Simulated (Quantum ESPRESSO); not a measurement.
# BaTiO3 (Pm-3m): modes at Γ and the response to a field, part 4 of 4

Aim: the zone-centre modes of BaTiO3 (Pm-3m).

Quantum ESPRESSO 7.5; DFT LDA, scalar-relativistic, plane waves, JTH PAW pseudopotentials.

So far. Step 6 (Zone-centre analysis): The rule moves no optical mode by more than 0.1 cm⁻¹. Step 7 (The LO-TO splitting (1 0 0)): The field moves 3 modes; the highest of them now lies at 674 cm⁻¹, where the highest that moved away lay at 477.

## (14) Ground state, volume × 1.06

The input, scf.in:

```
 &control
    calculation='scf',
    prefix='x',
    outdir='./tmp',
    pseudo_dir='./pseudo',
    tprnfor=.true.,
    tstress=.true.,
 /
 &system
    ibrav=1,
    celldm(1)=7.60227523,
    nat=5,
    ntyp=3,
    ecutwfc=60.0,
    ecutrho=480.0,
    occupations='fixed',
    nbnd=22,
 /
 &electrons
    conv_thr=1.0d-12,
    mixing_beta=0.7,
    electron_maxstep=100,
 /
ATOMIC_SPECIES
 Ba    137.3270  Ba.upf
 Ti     47.8670  Ti.upf
 O      15.9990  O.upf
ATOMIC_POSITIONS crystal
 Ba     0.500000000   0.500000000   0.500000000
 Ti     0.000000000   0.000000000   0.000000000
 O      0.500000000   0.000000000   0.000000000
 O      0.000000000   0.500000000   0.000000000
 O      0.000000000   0.000000000   0.500000000
K_POINTS automatic
 8 8 8 0 0 0
```

Command:

```console
$ OMP_NUM_THREADS=1 mpirun -n 4 pw.x -nk 4 -in scf.in > scf.out
```

The log of the run:

```text
[banners, grids, parts of the stress and lines that vanish by symmetry left out]
[banner, memory and clock lines left out]
Program PWSCF v.7.5

[...]
kinetic-energy cutoff     =      60.0000  Ry
     charge density cutoff     =     480.0000  Ry
     scf convergence threshold =      1.0E-12
[...]
Exchange-correlation= SLA PW NOGX NOGC
                           (   1   4   0   0   0   0   0)
[...]
48 Sym. Ops., with inversion, found
[...]
number of k points=    35
[...]
c_bands:  1 eigenvalues not converged
[...]
End of self-consistent calculation
[...]
highest occupied, lowest unoccupied level (ev):     9.9042   11.5521
!    total energy              =    -726.53464641 Ry
[...]
convergence has been achieved in  27 iterations
[...]
atom    1 type  1   force =     0.00000000    0.00000000    0.00000000
     atom    2 type  2   force =     0.00000000    0.00000000    0.00000000
     atom    3 type  3   force =     0.00000000    0.00000000    0.00000000
     atom    4 type  3   force =     0.00000000    0.00000000    0.00000000
     atom    5 type  3   force =     0.00000000    0.00000000    0.00000000
     Total force =     0.000000     Total SCF correction =     0.000000
[...]
total   stress  (Ry/bohr**3)                   (kbar)     P=     -103.22
[...]
XML data file, charge density, pseudopotentials, collected wavefunctions
```

Elapsed: 43 s, on 4 MPI ranks of Arm Neoverse V1, shared host; 2.9 min of CPU time.

Numbers from this step:

```
volume per atom   : 13.02 Å³
pressure          : -10.32 GPa
gap on the k-mesh : 1.648 eV
```

## (15) Zone-centre response, volume × 1.06

It starts from a fresh copy of the ground state of step 14.

The input, ph.in:

```
phonons
 &inputph
    prefix='x',
    outdir='./tmp',
    fildyn='s.dyn',
    tr2_ph=1.0d-18,
    epsil=.true.,
 /
0.000000000000 0.000000000000 0.000000000000
```

Command:

```console
$ OMP_NUM_THREADS=1 mpirun -n 4 ph.x -nk 4 -in ph.in > ph.out
```

The log of the run:

```text
[banners, grids, parts of the stress and lines that vanish by symmetry left out]
[banner, memory and clock lines left out]
Program PHONON v.7.5

[...]
Exchange-correlation= PW
                           (   1   4   0   0   0   0   0)
[...]
kinetic-energy cut-off    =      60.0000  Ry
     charge density cut-off    =     480.0000  Ry
     convergence threshold     =      1.0E-18
[...]
Exchange-correlation= PW
                           (   1   4   0   0   0   0   0)
[...]
q = (   0.0000000   0.0000000   0.0000000 )
     49 Sym.Ops. (with q -> -q+G )
     G cutoff =  702.6979  (  78205 G-vectors)     FFT grid: ( 54, 54, 54)
     G cutoff =  351.3490  (  27609 G-vectors)  smooth grid: ( 40, 40, 40)
     number of k points=    35
[...]
Mode symmetry, O_h (m-3m)  point group:
[...]
Dielectric constant
[...]
End of electric fields calculation
          Dielectric constant in cartesian axis
          (       6.857804276       0.000000000       0.000000000 )
          (       0.000000000       6.857804276       0.000000000 )
          (       0.000000000       0.000000000       6.857804276 )
          Effective charges (d Force / dE) in cartesian axis without acoustic sum rule applied (asr)
           atom    1  Ba    Mean Z*:        2.71689
      Ex  (        2.71689        0.00000        0.00000 )
      Ey  (        0.00000        2.71689        0.00000 )
      Ez  (        0.00000        0.00000        2.71689 )
           atom    2  Ti    Mean Z*:        7.43367
      Ex  (        7.43367        0.00000        0.00000 )
      Ey  (        0.00000        7.43367        0.00000 )
      Ez  (        0.00000        0.00000        7.43367 )
           atom    3  O     Mean Z*:       -3.37899
      Ex  (       -5.87426        0.00000        0.00000 )
      Ey  (        0.00000       -2.13136        0.00000 )
      Ez  (        0.00000        0.00000       -2.13136 )
           atom    4  O     Mean Z*:       -3.37899
      Ex  (       -2.13136        0.00000        0.00000 )
      Ey  (        0.00000       -5.87426        0.00000 )
      Ez  (        0.00000        0.00000       -2.13136 )
           atom    5  O     Mean Z*:       -3.37899
      Ex  (       -2.13136        0.00000        0.00000 )
      Ey  (        0.00000       -2.13136        0.00000 )
      Ez  (        0.00000        0.00000       -5.87426 )
          Effective charges Sum: Mean:        0.01357
[...]
Effective charges (d Force / dE) in cartesian axis with asr applied:
           atom    1  Ba    Mean Z*:        2.71417
[...]
atom    2  Ti    Mean Z*:        7.43095
[...]
atom    3  O     Mean Z*:       -3.38171
[...]
atom    4  O     Mean Z*:       -3.38171
[...]
atom    5  O     Mean Z*:       -3.38171
[...]
Representation #   1 modes #   1   2   3
[...]
End of self-consistent calculation
     Convergence has been achieved
     Representation #   2 modes #   4   5   6
[...]
End of self-consistent calculation
     Convergence has been achieved
     Representation #   3 modes #   7   8   9
[...]
End of self-consistent calculation
     Convergence has been achieved
     Representation #   4 modes #  10  11  12
[...]
iter #   1   av.it.:   9.5
      thresh= 1.000E-02 alpha_mix =  0.700 |ddv_scf|^2 =  3.579E-07
```

The job ended after 13 min (4 MPI ranks).

The run was cut off at its time limit.

## (16) What came out

```yaml
space_group_after_relaxation: Pm-3m
volume_per_atom: 12.3 Å³
gap_on_the_k_mesh: 1.76 eV
highest_optical_zone_centre_mode_no_lo_to_term: 477.3 cm⁻¹
lowest_optical_zone_centre_mode: -163.7 cm⁻¹
highest_mode_moved_by_the_lo_to_term: 674.1 cm⁻¹
mean_high_frequency_dielectric_constant: 6.75
largest_born_charge_in_size_third_of_the_trace: 7.38 e
imaginary_optical_modes_at_the_zone_centre_no_q_mesh_in_this_session: yes
```

What this shows: At the LDA level the optical modes of BaTiO3 (Pm-3m) at the zone centre (no LO-TO term) run from 164i to 477 cm⁻¹, so the structure is a saddle point, with 3 modes beyond 10i cm⁻¹ there. The base run is for a cell under -0.41 GPa; after a relaxation such a stress comes from settings that changed since (cutoff, k mesh or smearing). Along the directions run, the highest mode that the macroscopic field moves lies at 674 cm⁻¹. Of the 12 optical modes, 9 are infrared active alone and 3 are silent. These are harmonic frequencies at zero temperature: anharmonic shifts and linewidths and thermal expansion are left out. Spin-orbit coupling is left out, which can matter for the heavy elements here.

[Host names and launcher messages were left out of these logs when they were recorded.]

[Logs are printed without paths, hosts, clocks, repeated set-up lines and the standing remarks that a program may print on its own settings, such as how far it seeks lower states.]

[Hosts, paths, dates, database ids (printed as entryN), source tags and the programs' standing remarks are cut or masked in the printed files.]
